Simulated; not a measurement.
# Optical spectrum of NaI, level by level

Settings are changed, step by step, from a base run on NaI.

Program: an electronic-structure code. Level of theory: DFT, PBE, plane-wave PAW, default files, scalar-relativistic, independent-particle optical response without local fields. Results are calculated unless marked as measured.

### Step 1. Set-up

The structure is cubic, space group Fm-3m (No. 225). Conventional cell: a = 6.473 Å, b = 6.473 Å, c = 6.473 Å, α = 90.00°, β = 90.00°, γ = 90.00°. Nearest to I lie 6 Na at 3.24 Å. Na has 6 I at 3.24 Å nearest. Farther neighbours and most contacts between anions are not listed.

### Step 2. Spectrum

With the density converged, the vertical transitions are summed over the zone.

Contents of input.yaml:

```yaml
crystal:
  lattice:
    - [0.0, 3.2364, 3.2364]
    - [3.2364, 0.0, 3.2364]
    - [3.2364, 3.2364, 0.0]
  atoms:
    - { symbol: I, position: [0.5, 0.5, 0.5] }
    - { symbol: Na, position: [0.0, 0.0, 0.0] }
kpoints:
  mp_grid: { grid: [6, 6, 6] }
scf:
  occupations: { method: fixed }
hamiltonian:
  xc: pbe
  pseudopotentials: { kind: paw }
output:
  optics:
    e_range: [0, 22]
    de: 0.05
    sigma: 0.2
    nscf_kmesh: { grid: [10, 10, 10] }
    bands: { spectra_wanted_up_to: 22 }
```

Command:

```
$ dft run input.yaml --threads 4 --pin off --max-ram 8192MiB --backend cpu --events-out ev --progress --plain --runs-dir out
```

Numbers of over 12 decimals in the logs are rounded to 6 here.

Log:

```text
[...]
Crystal: 2 atoms, lattice volume = 67.798 Å³
Basis set: ecut = 420 eV, 1363 PW (Γ)
Bands: 17, of which v1, the nominal top of the filled ones, is band 13 counted from 1 (12 counted from 0)
[...]
Space group: Fm-3m (ITA 225), of the structure as read, at distance tolerance 4.1e-5 Å
k-points: 16 of 216
[...]
preconditioner: auto → none  [insulator: Δε(μ)=3.642 eV  Ē_g=10.593 eV  n_scr=14 (ndim 8)  ℏωp=12.8 eV  f_vac=0.068  ε∞_Penn≈2.4]
[...]
SCF 1 converged in 12 iterations: F = -9001.882578 eV  dr2 = 4.29e-12
[...]
SCF converged after 12 iterations
Free energy (F): -9001.882578 eV
[...]
Fermi energy:    3.033317 eV
[...]
(head of the table of spectra)
# eps_inf(xx yy zz) = 3.775095 3.775095 3.775095
# eps_inf_bands = all
# eps_inf_summed_bands(xx yy zz) = 3.747509 3.747509 3.747509
# eps_inf_completed(xx yy zz) = 3.775095 3.775095 3.775095
# k_sum = mesh_cells
# eps2_relative_error = 0.0018
# eps_inf_relative_error = 0.0038
# f_sum_n_eff(xx yy zz) = 17.137824 17.137824 17.137824 of n_electrons = 26.000000
# f_sum_n_eff_momentum_only(xx yy zz) = 8.483226 8.483226 8.483226
# n_bands = 47
# n_bands_set_by = photon_energy
# valid_up_to_ev = 30.728952
# evaluated_top_ev = 84.850000
# all_electron_strengths = true
# band_completion = completed
# lanczos_steps = 5
# wanted_up_to_ev = 22.000000
# change_inside_cells = 0.0001 (estimated)
```

Run time: 8.2 s. Hardware: 4 threads of Arm Neoverse V1, shared host; peak memory 0.72 GiB; 30 s of CPU time.

This step gave:

| Item | Value |
| --- | --- |
| electronic dielectric constant ε∞, mean over x, y and z (by symmetry where fewer were run) | 3.775 |
| absorption onset, first axis (α over 10⁴ cm⁻¹, or the direct gap if that lies higher) | 3.644 eV |
| main peak of Im epsilon, first axis | 5.985 eV |
| centre of weight of the strongest loss peak in the window | 15.03 eV |
| photocurrent from vertical transitions in a film 500 nm thick on a perfect mirror (two passes), AM1.5G, no front reflection, all carriers collected | 0.2172 mA/cm² |
| least direct gap on the mesh | 3.644 eV |
| bands summed | 47 |
| spectra valid up to | 30.73 eV |
| program's estimate of the k-sum error in Im epsilon | 0.18 % |
| electrons in the f-sum | 17.14 |

The Im ε, any direction has structure finer than the step of the table below, so its rows give means over 0.5 eV, whole bins alone (the curve runs from 0 to 22 eV). Peaks (eV: height): 6.00: 8.23, 7.40: 7.07.

Im ε, any direction against photon energy; means over each step:

| photon energy (eV) | Im ε, any direction |
| --- | --- |
| 3.0 | 4.5e-5 |
| 3.5 | 0.0814 |
| 4.0 | 0.583 |
| 4.5 | 0.972 |
| 5.0 | 1.69 |
| 5.5 | 5.46 |
| 6.0 | 7.89 |
| 6.5 | 6.11 |
| 7.0 | 5.81 |
| 7.5 | 6.63 |
| 8.0 | 5.49 |
| 8.5 | 4.64 |
| 9.0 | 3.21 |
| 9.5 | 2.25 |
| 10.0 | 1.73 |
| 10.5 | 1.17 |
| 11.0 | 0.843 |
| 11.5 | 0.766 |
| 12.0 | 0.676 |
| 12.5 | 0.630 |
| 13.0 | 0.574 |
| 13.5 | 0.590 |
| 14.0 | 0.540 |
| 14.5 | 0.578 |
| 15.0 | 0.649 |
| 15.5 | 0.528 |
| 16.0 | 0.416 |
| 16.5 | 0.356 |
| 17.0 | 0.330 |
| 17.5 | 0.293 |
| 18.0 | 0.228 |
| 18.5 | 0.175 |
| 19.0 | 0.149 |
| 19.5 | 0.144 |
| 20.0 | 0.150 |
| 20.5 | 0.147 |
| 21.0 | 0.128 |
| 21.5 | 0.110 |

### Step 3. Sum at the mesh points, 9×9×9

Without k·p interpolation the sum runs over the mesh points alone, as most programs do it; it is cheaper and noisier.

input.yaml, as its differences from that of step 2:

```diff
@@ -20,3 +20,4 @@
     sigma: 0.2
-    nscf_kmesh: { grid: [10, 10, 10] }
+    nscf_kmesh: { grid: [9, 9, 9] }
+    kdotp_interpolation: "off"
     bands: { spectra_wanted_up_to: 22 }
```

Log:

```text
[...]
Crystal: 2 atoms, lattice volume = 67.798 Å³
Basis set: ecut = 420 eV, 1363 PW (Γ)
Bands: 17, of which v1, the nominal top of the filled ones, is band 13 counted from 1 (12 counted from 0)
[...]
k-points: 16 of 216
[...]
SCF 1 converged in 12 iterations: F = -9001.882578 eV  dr2 = 4.29e-12
[...]
SCF converged after 12 iterations
Free energy (F): -9001.882578 eV
[...]
Fermi energy:    3.033317 eV
[...]
(head of the table of spectra)
# eps_inf(xx yy zz) = 3.775191 3.775191 3.775191
# eps_inf_bands = all
# eps_inf_summed_bands(xx yy zz) = 3.747586 3.747586 3.747586
# eps_inf_completed(xx yy zz) = 3.775191 3.775191 3.775191
# k_sum = mesh_points (output.optics.kdotp_interpolation: off)
# eps_inf_relative_error = 0.0020
# f_sum_n_eff(xx yy zz) = 17.134049 17.134049 17.134049 of n_electrons = 26.000000
# f_sum_n_eff_momentum_only(xx yy zz) = 8.482665 8.482665 8.482665
# n_bands = 47
# n_bands_set_by = photon_energy
# valid_up_to_ev = 31.218597
# evaluated_top_ev = 84.750000
# all_electron_strengths = true
# band_completion = completed
# lanczos_steps = 5
# wanted_up_to_ev = 22.000000
```

It took 3.7 s on 4 threads; peak memory 0.38 GiB; 12 s of CPU time.

Numbers from this step:

```
centre of weight of the strongest loss peak in the window : 13.18 eV
spectra valid up to                                       : 31.22 eV
electrons in the f-sum                                    : 17.13
```

The sum runs over mesh points 0.19 Å⁻¹ apart with no interpolation, so peaks are partly noise of the mesh and static values carry its error.

The Im ε has structure finer than the step of the table below, so its rows give means over 0.5 eV, whole bins alone (the curve runs from 0 to 22 eV). Peaks (eV: height): base run 6.00: 8.23, 7.40: 7.07; sum at the mesh points, 9×9×9 5.75: 8.83.

The runs together. Im ε against photon energy; means over each step:

| photon energy (eV) | base run | sum at the mesh points, 9×9×9 |
| --- | --- | --- |
| 3.0 | 4.5e-5 | 3.8e-4 |
| 3.5 | 0.0814 | 0.104 |
| 4.0 | 0.583 | 0.606 |
| 4.5 | 0.972 | 0.846 |
| 5.0 | 1.69 | 1.93 |
| 5.5 | 5.46 | 5.32 |
| 6.0 | 7.89 | 7.66 |
| 6.5 | 6.11 | 6.37 |
| 7.0 | 5.81 | 5.85 |
| 7.5 | 6.63 | 6.28 |
| 8.0 | 5.49 | 5.83 |
| 8.5 | 4.64 | 4.68 |
| 9.0 | 3.21 | 3.09 |
| 9.5 | 2.25 | 2.18 |
| 10.0 | 1.73 | 1.76 |
| 10.5 | 1.17 | 1.31 |
| 11.0 | 0.843 | 0.711 |
| 11.5 | 0.766 | 0.784 |
| 12.0 | 0.676 | 0.681 |
| 12.5 | 0.630 | 0.680 |
| 13.0 | 0.574 | 0.504 |
| 13.5 | 0.590 | 0.574 |
| 14.0 | 0.540 | 0.642 |
| 14.5 | 0.578 | 0.528 |
| 15.0 | 0.649 | 0.592 |
| 15.5 | 0.528 | 0.579 |
| 16.0 | 0.416 | 0.415 |
| 16.5 | 0.356 | 0.352 |
| 17.0 | 0.330 | 0.328 |
| 17.5 | 0.293 | 0.275 |
| 18.0 | 0.228 | 0.247 |
| 18.5 | 0.175 | 0.177 |
| 19.0 | 0.149 | 0.146 |
| 19.5 | 0.144 | 0.143 |
| 20.0 | 0.150 | 0.139 |
| 20.5 | 0.147 | 0.170 |
| 21.0 | 0.128 | 0.111 |
| 21.5 | 0.110 | 0.109 |

ε∞ stays at 3.78, the least direct gap stays at 3.64 eV and the centre of weight of the strongest loss peak goes from 15.0 to 13.2 eV, in 46 % of the base run's time.

### Step 4. Norm-conserving files

Against step 2, at the same geometry, the potentials and the cutoff change.

Another family of potentials for the same physics.

This step: DFT, PBE, plane waves, norm-conserving files, scalar-relativistic, independent-particle optical response without local fields.

input.yaml, the sections that differ from step 3:

```yaml
hamiltonian:
  xc: pbe
  pseudopotentials: { kind: nc }
output:
  optics:
    e_range: [0, 22]
    de: 0.05
    sigma: 0.2
    nscf_kmesh: { grid: [10, 10, 10] }
    bands: { spectra_wanted_up_to: 22 }
# crystal, kpoints, scf: as in step 3
```

The cutoff isn't typed and follows the default for these files.

Log:

```text
[...]
Crystal: 2 atoms, lattice volume = 67.798 Å³
Basis set: ecut = 1197.300995 eV, 6375 PW (Γ)
Bands: 12, of which v1, the nominal top of the filled ones, is band 8 counted from 1 (7 counted from 0)
[...]
k-points: 16 of 216
[...]
SCF 1 converged in 7 iterations: F = -1598.414493 eV  dr2 = 4.15e-9
[...]
SCF converged after 7 iterations
Free energy (F): -1598.414493 eV
[...]
Fermi energy:    1.810643 eV
[...]
(head of the table of spectra)
# eps_inf(xx yy zz) = 3.770174 3.770174 3.770174
# eps_inf_bands = all
# eps_inf_summed_bands(xx yy zz) = 3.753242 3.753242 3.753242
# eps_inf_completed(xx yy zz) = 3.770174 3.770174 3.770174
# k_sum = mesh_cells
# eps2_relative_error = 0.0018
# eps_inf_relative_error = 0.0038
# f_sum_n_eff(xx yy zz) = 10.466220 10.466220 10.466220 of n_electrons = 16.000000
# f_sum_n_eff_momentum_only(xx yy zz) = 9.180135 9.180135 9.180135
# n_bands = 41
# n_bands_set_by = photon_energy
# valid_up_to_ev = 30.520349
# evaluated_top_ev = 84.550000
# band_completion = completed
# lanczos_steps = 9
# wanted_up_to_ev = 22.000000
# change_inside_cells = 0.0001 (estimated)
```

Wall time 21 s (4 threads); peak memory 1 GiB.

Numbers from this step:

| Item | Value |
| --- | --- |
| electronic dielectric constant ε∞, mean over x, y and z (by symmetry where fewer were run) | 3.770 |
| absorption onset, first axis (α over 10⁴ cm⁻¹, or the direct gap if that lies higher) | 3.641 eV |
| main peak of Im epsilon, first axis | 5.986 eV |
| centre of weight of the strongest loss peak in the window | 15.54 eV |
| photocurrent from vertical transitions in a film 500 nm thick on a perfect mirror (two passes), AM1.5G, no front reflection, all carriers collected | 0.2210 mA/cm² |
| least direct gap on the mesh | 3.641 eV |
| bands summed | 41 |
| spectra valid up to | 30.52 eV |
| electrons in the f-sum | 10.47 |

The Im ε has structure finer than the step of the table below, so its rows give means over 0.5 eV, whole bins alone (the curve runs from 0 to 22 eV). Peaks (eV: height): base run 6.00: 8.23, 7.40: 7.07; norm-conserving files 6.00: 8.26, 7.40: 7.18.

The runs together. The Im ε by photon energy; means over each step:

| photon energy (eV) | base run | norm-conserving files |
| --- | --- | --- |
| 3.0 | 4.5e-5 | 4.9e-5 |
| 3.5 | 0.0814 | 0.0833 |
| 4.0 | 0.583 | 0.584 |
| 4.5 | 0.972 | 0.970 |
| 5.0 | 1.69 | 1.69 |
| 5.5 | 5.46 | 5.47 |
| 6.0 | 7.89 | 7.92 |
| 6.5 | 6.11 | 6.16 |
| 7.0 | 5.81 | 5.89 |
| 7.5 | 6.63 | 6.73 |
| 8.0 | 5.49 | 5.59 |
| 8.5 | 4.64 | 4.73 |
| 9.0 | 3.21 | 3.28 |
| 9.5 | 2.25 | 2.31 |
| 10.0 | 1.73 | 1.78 |
| 10.5 | 1.17 | 1.21 |
| 11.0 | 0.843 | 0.872 |
| 11.5 | 0.766 | 0.789 |
| 12.0 | 0.676 | 0.698 |
| 12.5 | 0.630 | 0.653 |
| 13.0 | 0.574 | 0.598 |
| 13.5 | 0.590 | 0.616 |
| 14.0 | 0.540 | 0.564 |
| 14.5 | 0.578 | 0.605 |
| 15.0 | 0.649 | 0.677 |
| 15.5 | 0.528 | 0.552 |
| 16.0 | 0.416 | 0.435 |
| 16.5 | 0.356 | 0.374 |
| 17.0 | 0.330 | 0.348 |
| 17.5 | 0.293 | 0.311 |
| 18.0 | 0.228 | 0.242 |
| 18.5 | 0.175 | 0.187 |
| 19.0 | 0.149 | 0.160 |
| 19.5 | 0.144 | 0.155 |
| 20.0 | 0.150 | 0.163 |
| 20.5 | 0.147 | 0.159 |
| 21.0 | 0.128 | 0.139 |
| 21.5 | 0.110 | 0.119 |

ε∞ hardly moves (3.775 to 3.770), the least direct gap stays at 3.64 eV, the onset stays at 3.64 eV and the main peak hardly moves (5.985 to 5.986 eV), at 2.6 times the base run's time.

### Step 5. Cost and result

Times are for 4 threads of Arm Neoverse V1, shared host. The series side by side:

| no. | run | centre of weight of the strongest loss peak in the window (eV) | electronic dielectric constant ε∞, mean over x, y and z (by symmetry where fewer were run) | least direct gap on the mesh (eV) | time | memory (GiB) |
| --- | --- | --- | --- | --- | --- | --- |
| 1 | spectrum | 15.03 | 3.775 | 3.644 | 8.2 s | 0.72 |
| 2 | sum at the mesh points, 9×9×9 (k not converged) | 13.18 | 3.775 | 3.644 | 3.7 s | 0.38 |
| 3 | norm-conserving files | 15.54 | 3.770 | 3.641 | 21 s | 1.0 |

### Step 6. Summary of results

```yaml
electronic_dielectric_constant_eps_infinity_mean_over_x_y_and_z_by_symmetry_where_fewer_were_run_independent_particles: 3.78
absorption_onset_first_axis_alpha_over_1e4_cm_minus1_or_the_direct_gap_if_that_lies_higher: 3.64 eV
main_peak_of_im_epsilon_first_axis: 5.98 eV
centre_of_weight_of_the_strongest_loss_peak_in_the_window_first_axis: 15.0 eV
photocurrent_from_vertical_transitions_in_a_film_500_nm_thick_on_a_perfect_mirror_two_passes_am1p5g_no_front_reflection_all_carriers_collected: 0.217 mA/cm²
```

What this shows: ε∞ changes by under 1 % in “norm-conserving files” and “sum at the mesh points, 9×9×9”. Absorption passes 10⁴ cm⁻¹ from the direct gap on, 3.64 eV, in the ultraviolet, so the visible is passed. Excitons and phonon-assisted transitions are missing, and so are local fields; PBE gaps are as a rule too small, which pulls the onset down and ε∞ up. In the base run ε includes the program's bounded estimate of what the bands above those summed add. Spin-orbit coupling is left out although heavy atoms are present.

[Logs are printed without paths, hosts, clocks, repeated set-up lines and the standing remarks that a program may print on its own settings, such as how far it seeks lower states.]

[Hosts, paths, dates, database ids (printed as entryN), source tags and the programs' standing remarks are cut or masked in the printed files.]
